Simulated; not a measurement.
## SrSi2 with S on a Si site: unfolded bands

Wanted: the spectral function A(k,E) of SrSi2 with S on a Si site along the parent's path.

Main program and level: unnamed code; DFT, LDA, plane-wave PAW, default files, scalar-relativistic.

### Step 1. The host crystal

The structure is tetragonal, space group I4_1/amd (No. 141). Conventional cell: a = 4.429 Å, b = 4.429 Å, c = 13.842 Å, α = 90.00°, β = 90.00°, γ = 90.00°. Nearest to Sr lie 12 Si at 3.19 to 3.34 Å. Nearest to Si lie 3 Si at 2.32 to 2.49 Å and 6 Sr at 3.19 to 3.34 Å. Farther neighbours are not listed.

### Step 2. The host crystal

The perfect host is the reference for the supercell.

Input file input.yaml:

```yaml
crystal:
  lattice:
    - [-2.2145, 2.2145, 6.921]
    - [2.2145, -2.2145, 6.921]
    - [2.2145, 2.2145, -6.921]
  atoms:
    - { symbol: Sr, position: [0.0, 0.0, 0.0] }
    - { symbol: Sr, position: [0.75, 0.25, 0.5] }
    - { symbol: Si, position: [0.58397, 0.58397, 0.0] }
    - { symbol: Si, position: [0.33397, 0.83397, 0.5] }
    - { symbol: Si, position: [0.16603, 0.66603, 0.5] }
    - { symbol: Si, position: [0.41603, 0.41603, 0.0] }
kpoints:
  mp_grid: { grid: [12, 12, 12] }
  band_path:
    path:
      - [0.0, 0.0, 0.0]
      - [0.0, 0.0, 0.5]
      - [0.25, 0.25, 0.25]
      - [0.0, 0.5, 0.0]
      - [0.0, 0.0, 0.0]
      - [0.5, 0.5, -0.5]
      - [0.275595, 0.724405, -0.275595]
    npoints: 11
scf:
  occupations: { method: fermi_dirac, width: 0.05 }
  n_extra_bands: 12
hamiltonian:
  xc: lda
  pseudopotentials: { kind: paw }
output:
  forces: true
  stress: true
  dos:
    projected: true
    de: 0.05
    e_range: [-30, 12]
    nscf_kmesh: { grid: [18, 18, 18] }
  fatbands: true
```

The run is started by

```bash
$ dft run input.yaml --threads 4 --pin off --max-ram 10240MiB --backend cpu --events-out ev --progress --plain --runs-dir out
```

Numbers of over 12 decimals in the logs are rounded to 6 here.

What it wrote:

```text
basis.fft_grid_basis auto: the FFT boxes are laid along the combinations [[1, 0, 1], [0, 1, 1], [0, 0, 1]] of the cell's own vectors, 4.429, 4.429 and 7.597 Å long. The dense box has 30×30×54 points. Along the cell's own vectors, as sized, it would have 54×54×54, 3.24 times as many. Of the 16 symmetry operations that the crystal satisfies within crystal.symmetry.tolerance (time reversal apart; of a slab, those that k [...]
scf.n_extra_bands = 12 over 18 filled bands (N_el = 36.0): the run solves 30 bands
Engine: dft, aarch64-unknown-linux-gnu
Pseudopotentials: kind: paw
Pseudopotential: Sr, paw, valence charge 10, recommended cutoff 420 eV (normal), Sr.paw
Pseudopotential: Si, paw, valence charge 4, recommended cutoff 420 eV (normal), Si.paw
Functional definition: SPW92
  exchange = slater_x
  correlation = pw_c
Crystal: 6 atoms, lattice volume = 135.763 Å³
Basis set: ecut = 420 eV, 2727 PW (Γ), FFT grids on a1+a3, a2+a3, a3
Bands: 30, of which v1, the nominal top of the filled ones, is band 18 counted from 1 (17 counted from 0)
Symmetry: 16 space group operations
Space group: I41/amd (ITA 141), of the structure as read, at distance tolerance 5.1e-5 Å
k-points: 163 of 1728
Non-local potential: Sr, projectors of the file, l = 0: 3, l = 1: 2, l = 2: 2
Non-local potential: Si, projectors of the file, l = 0: 2, l = 1: 2, l = 2: 2
PAW form: soft (Blöchl's): semilocal exchange-correlation on the pseudo side does not see the compensation charge
PAW frozen core: Sr, regenerated for the run's functional, and the local potential with it (the file was generated under x = pbe(κ = 0.804, μ = 0.219515), c = pbe(β = 0.066725))
PAW frozen core: Si, regenerated for the run's functional, and the local potential with it (the file was generated under x = pbe(κ = 0.804, μ = 0.219515), c = pbe(β = 0.066725))
PAW one-centre angular grid: Sr, 110 points (default); XC on 64 Gauss nodes
PAW one-centre angular grid: Si, 110 points (default); XC on 64 Gauss nodes
Initial density: superposition of atomic densities (neutral atoms: chi_scale 0, normalization atom), corrected by the library's trained network
Initial wavefunctions: pseudopotential atomic-orbital guess
Functional: x = slater, c = lda
SCF iter   1: F=—  HF=-9325.950687 eV  |F-HF|=—  |Δ(HF+E_count)|=         —  Δρ=4.23e-3  dr2=1.50e-2  ethr=1.77e-3  ⟨swp⟩=8.4  Hψ=31138  notcnv=0  defer=165
preconditioner: auto → Kerker (q_TF=auto, 2.187 Å⁻¹)  [metal: Δε(μ)=0.007 eV  Ē_g=12.651 eV  σ=0.050 eV  W_gap=0.03  n_scr=24 (ndim 8)  ℏωp=18.0 eV  f_vac=0.000  D(μ)=1.87/eV (n_scr^D=10)]
SCF iter   2: F=—  HF=-9325.948682 eV  |F-HF|=—  |Δ(HF+E_count)|=   2.00e-3  Δρ=2.36e-3  dr2=6.85e-3  ethr=4.18e-5  ⟨swp⟩=2.1  Hψ=8016  notcnv=0  defer=402
SCF iter   3: F=—  HF=-9325.947145 eV  |F-HF|=—  |Δ(HF+E_count)|=   1.54e-3  Δρ=4.16e-4  dr2=2.54e-4  ethr=1.90e-5  ⟨swp⟩=2.9  Hψ=6987  notcnv=0  defer=402
SCF iter   4: F=—  HF=-9325.947094 eV  |F-HF|=—  |Δ(HF+E_count)|=   5.10e-5  Δρ=1.06e-4  dr2=1.80e-5  ethr=7.06e-7  ⟨swp⟩=1.0  Hψ=4203  notcnv=0  defer=402
SCF iter   5: F=—  HF=-9325.947094 eV  |F-HF|=—  |Δ(HF+E_count)|=   6.28e-8  Δρ=2.07e-5  dr2=7.31e-7  ethr=5.01e-8  ⟨swp⟩=2.6  Hψ=6533  notcnv=0  defer=402
SCF iter   6: F=-9325.947094 eV  HF=-9325.947094 eV  |F-HF|=7.73e-10  |Δ(HF+E_count)|=   9.56e-8  Δρ=3.38e-6  dr2=1.47e-8  ethr=2.78e-10  ⟨swp⟩=11.5  Hψ=28555  notcnv=0
SCF 1 converged in 6 iterations: F = -9325.947094 eV  dr2 = 1.47e-8
  greatest PAW one-centre occupation: 0.986 electrons in one spin orbital (limit 2), on the Sr atom at site 1 (counted from 0), in its partial waves of l = 0
NSCF: frozen V_eff on 67 k-points
NSCF: frozen V_eff on 480 k-points
SCF converged after 6 iterations
Free energy (F): -9325.947094 eV
Harris-Foulkes:  -9325.947094 eV  (|F-HF|=7.73e-10)
Internal energy: -9325.931900 eV  (E = F + TS)
E sigma→0 (E₀):  -9325.939497 eV
Entropy (-TS):   -0.015194 eV (-2.532 meV/atom)
Fermi energy:    8.056269 eV
--- Per-component energies (eV) ---
  E_band       = -140.528782
  E_kinetic    = 653.583970
  E_local      = -1349.946855  (includes V_loc(G=0)·N_el)
  E_nonlocal   = 518.091324
  E_hartree    = 324.290084
  E_xc         = -563.558697
  E_vxc        = -513.684931  (∫ρ·V_xc dr)
  E_paw        = -7137.698191  (= ΣΔE_a)
  E_vpaw       = -97.152019  (= ΣTr[D̂ρ^β])
  E_aug_tail   = 0.000021  (compensation charges beyond the density's cutoff)
  E_ewald      = -1771.619149
  E_core_change = 0.925594  (= ΣΔE_core)
  E_smearing   = -0.015194  (= −TS)
  E_closure    = 0.000000  (closes the sum)
  Σ components = -9325.947094   (vs F -9325.947094, Δ=0.00e0)
--- Forces (eV/Å), atoms counted from 1 ---
  atom   1  Sr     0.00000000     0.00000000     0.00000000
  atom   2  Sr    -0.00000000     0.00000000     0.00000000
  atom   3  Si     0.00000000    -0.00000000     0.08857286
  atom   4  Si     0.00000000    -0.00000000     0.08857286
  atom   5  Si     0.00000000     0.00000000    -0.08857286
  atom   6  Si     0.00000000    -0.00000000    -0.08857286
  max |Σ_I F_I| component: 4.42e-17 eV/Å
--- Stress (GPa, compression-positive) ---
       -2.846698       0.000000       0.000000
        0.000000      -2.846698       0.000000
        0.000000       0.000000      -3.463290
  P = ⅓ Tr σ = -3.0522 GPa (-30.522 kbar)
--- Band table (eV; the first three rows and the last of 163) ---
  k-point 0: bands = [... 14 lower, 6.0397, 6.3089, 6.3089, 7.4025, 8.6044, 9.2104, 9.8742, 10.6195, ... 8 higher]
  k-point 1: bands = [... 14 lower, 6.2558, 6.2713, 6.6194, 7.8830, 8.7648, 9.0842, 9.6928, 9.9408, ... 8 higher]
  k-point 2: bands = [... 14 lower, 6.1475, 6.1875, 7.7406, 8.2789, 8.8580, 9.2074, 9.3580, 9.5942, ... 8 higher]
  k-point 162: bands = [... 14 lower, 6.4710, 6.4710, 6.6236, 6.6236, 9.0375, 9.0375, 10.1522, 10.1522, ... 8 higher]
```

Elapsed: 26 s, on 4 threads of Arm Neoverse V2, shared host; peak memory 1.1 GiB.

In the SCF lines HF is the Harris–Foulkes energy and dr2 the Hartree energy of the density residual, in eV; the loop may stop once dr2 is under the threshold and the program's other checks hold. Hψ counts applications of the Hamiltonian.

This step gave:

```
free energy                                    : -9325.9471 eV
energy at zero smearing                        : -9325.9395 eV
smearing term TS                               : 0.01519 eV
Fermi energy                                   : 8.056 eV
symmetry operations                            : 16
pressure                                       : -3.052 GPa
zero of energy                                 : Fermi level
share of occupied states in no projected shell : 0.0271 of the occupied states in the window
DOS at the Fermi level                         : 1.861 states/eV/cell
```

The electronic bands at the labelled points (eV, zero at the Fermi level; # counts the bands kept):

```
          point     #7     #8     #9    #10    #11   #12   #13   #14
              Γ  -2.03  -1.76  -1.76  -0.67   0.54  1.14  1.81  2.55
0.45 of the way  -2.07  -1.94  -0.22   0.18   0.82  1.08  1.57  1.60
              X  -2.18  -2.18  -1.72  -1.72   1.64  1.64  3.22  3.22
0.45 of the way  -2.25  -2.25  -1.63  -1.63   1.49  1.49  3.51  3.51
              P  -2.33  -2.33  -1.52  -1.52   1.33  1.33  4.15  4.15
0.55 of the way  -2.92  -1.61  -1.10  -0.82   0.75  1.73  1.96  2.65
              N  -3.15  -1.17  -0.62  -0.52  -0.11  0.58  2.17  2.77
0.55 of the way  -2.26  -1.61  -1.18   0.27   0.85  1.08  1.15  1.85
              Γ  -2.03  -1.76  -1.76  -0.67   0.54  1.14  1.81  2.55
0.55 of the way  -1.67  -1.67  -1.56  -1.11   1.25  1.37  1.37  1.56
              M  -1.60  -1.60  -1.45  -1.45   0.97  0.97  2.08  2.08
0.55 of the way  -2.10  -1.29  -1.26  -0.37  -0.10  0.78  2.20  2.81
              S  -2.29  -1.47  -0.99  -0.44  -0.43  1.56  2.41  2.83
```

Of the projections kept (Sr s, Si s, Si p, not projected), the largest for each band there; the rest of the weight can lie on other orbitals:

```
point         #7         #8         #9        #10                 #11                 #12                 #13                 #14
    Γ  Si p 0.94  Si p 0.95  Si p 0.95  Si s 0.48  not projected 0.90           Si p 0.53           Sr s 0.43           Si p 0.87
    X  Si p 0.79  Si p 0.79  Si p 0.89  Si p 0.89           Si p 0.43           Si p 0.43           Sr s 0.43           Sr s 0.43
    P  Si p 0.79  Si p 0.79  Si p 0.91  Si p 0.91           Si p 0.38           Si p 0.38  not projected 0.47  not projected 0.47
    N  Si p 0.69  Si p 0.90  Si p 0.47  Si p 0.74           Si p 0.91  not projected 0.47  not projected 0.71  not projected 0.56
    Γ  Si p 0.94  Si p 0.95  Si p 0.95  Si s 0.48  not projected 0.90           Si p 0.53           Sr s 0.43           Si p 0.87
    M  Si p 0.92  Si p 0.92  Si p 0.37  Si p 0.37           Si p 0.92           Si p 0.92  not projected 0.63  not projected 0.63
```

Simulated valence spectra by photon energy, shown to 13 eV, since a deeper line would dwarf them at some energies; the 100 % can be that line's tail at the edge; this run's widths, added to any smearing of the DOS itself: Gaussian 0.6 eV, Lorentzian 0.05 eV plus 0.05 an eV of depth. The intensity by binding energy, zero at the Fermi level; values in % of the maximum within 13 eV:

```
binding energy (eV)  21.2 eV  150 eV  600 eV  1486.7 eV  5950 eV
               -1.0     1.05    1.49    2.27       2.11     1.73
               -0.5     4.04    4.00    5.11       4.01     2.99
                0.0     36.7    29.8    34.5       23.5     15.8
                0.5     83.2    69.6    78.2       51.7     33.7
                1.0     99.8    94.0    99.1       62.7     38.8
                1.5     78.6    98.3    89.8       50.2     26.3
                2.0     44.0    75.1    63.2       33.9     18.0
                2.5     32.6    66.3    56.9       33.0     21.8
                3.0     30.8    70.0    58.7       33.3     20.8
                3.5     39.3    95.3    77.6       42.2     24.1
                4.0     25.7    63.8    54.7       32.5     21.1
                4.5     10.9    27.3    29.1       22.1     18.0
                5.0     13.5    35.1    42.1       35.6     31.4
                5.5     15.5    41.3    51.6       44.8     40.3
                6.0     12.2    32.6    43.8       39.8     36.4
                6.5     12.0    32.0    45.2       42.4     39.4
                7.0     15.3    40.8    59.2       56.3     53.1
                7.5     16.9    45.4    67.1       64.6     61.3
                8.0     13.5    36.4    56.1       55.1     52.8
                8.5     17.1    46.4    73.4       73.1     70.8
                9.0     20.3    54.9    88.8       89.4     87.5
                9.5     20.9    56.6    95.0       97.5     96.9
               10.0     18.4    50.0    87.0       90.9     91.9
               10.5     9.99    27.7    51.4       55.2     56.4
               11.0     4.07    12.1    25.9       29.1     29.0
               11.5        -    6.14    16.7       19.9     18.9
               12.0        -    4.49    15.3       19.1     17.6
               12.5        -    4.09    16.6       21.2     19.3
```

Recipe: projected DOS times atomic cross section and asymmetry factor (linear light, 10° from the polarisation), occupied states only, Fermi edge at 77 K, a Lorentzian width of 0.05 eV growing by 0.05 eV per eV of binding energy, and a resolution of 0.6 eV. Curves are cut 10 eV under the photon energy, above any shell that the free atom's threshold puts out of reach, or at the lower edge of the window: 11.2 eV at 21.2 eV, 18.6 eV at 150 eV, 18.6 eV at 600 eV, 18.6 eV at 1486.7 eV and 18.6 eV at 5950 eV. Matrix elements of the solid and inelastic losses aren't modelled, nor non-dipole terms, which matter above 3 keV.

Share of each shell in the spectrum's area (%), by photon energy:

```
 shell  21.2 eV  150 eV  600 eV  1486.7 eV  5950 eV
 Sr 4p      0.0    33.4    72.6       81.8     82.6
 Si 3s     22.4    23.8    15.2       13.4     15.1
 Si 3p     35.3    40.8    10.2        3.5      0.8
Sr 4d*     40.8     1.4     1.5        0.7      0.2
```

At this lattice the functional leaves a pressure of -3.1 GPa, which narrows the bands against the functional's own equilibrium. At the Fermi level the DOS is 1.86 states/eV a cell.

(Continued in part 2 of 4.)

[Logs are printed without paths, hosts, clocks, repeated set-up lines and the standing remarks that a program may print on its own settings, such as how far it seeks lower states.]

[Hosts, paths, dates, database ids (printed as entryN), source tags and the programs' standing remarks are cut or masked in the printed files.]

[Maps of the electrostatic potential energy from the program leave out the sawtooth potential of an applied field or a dipole correction, so their vacuum need not be flat; work functions include it.]
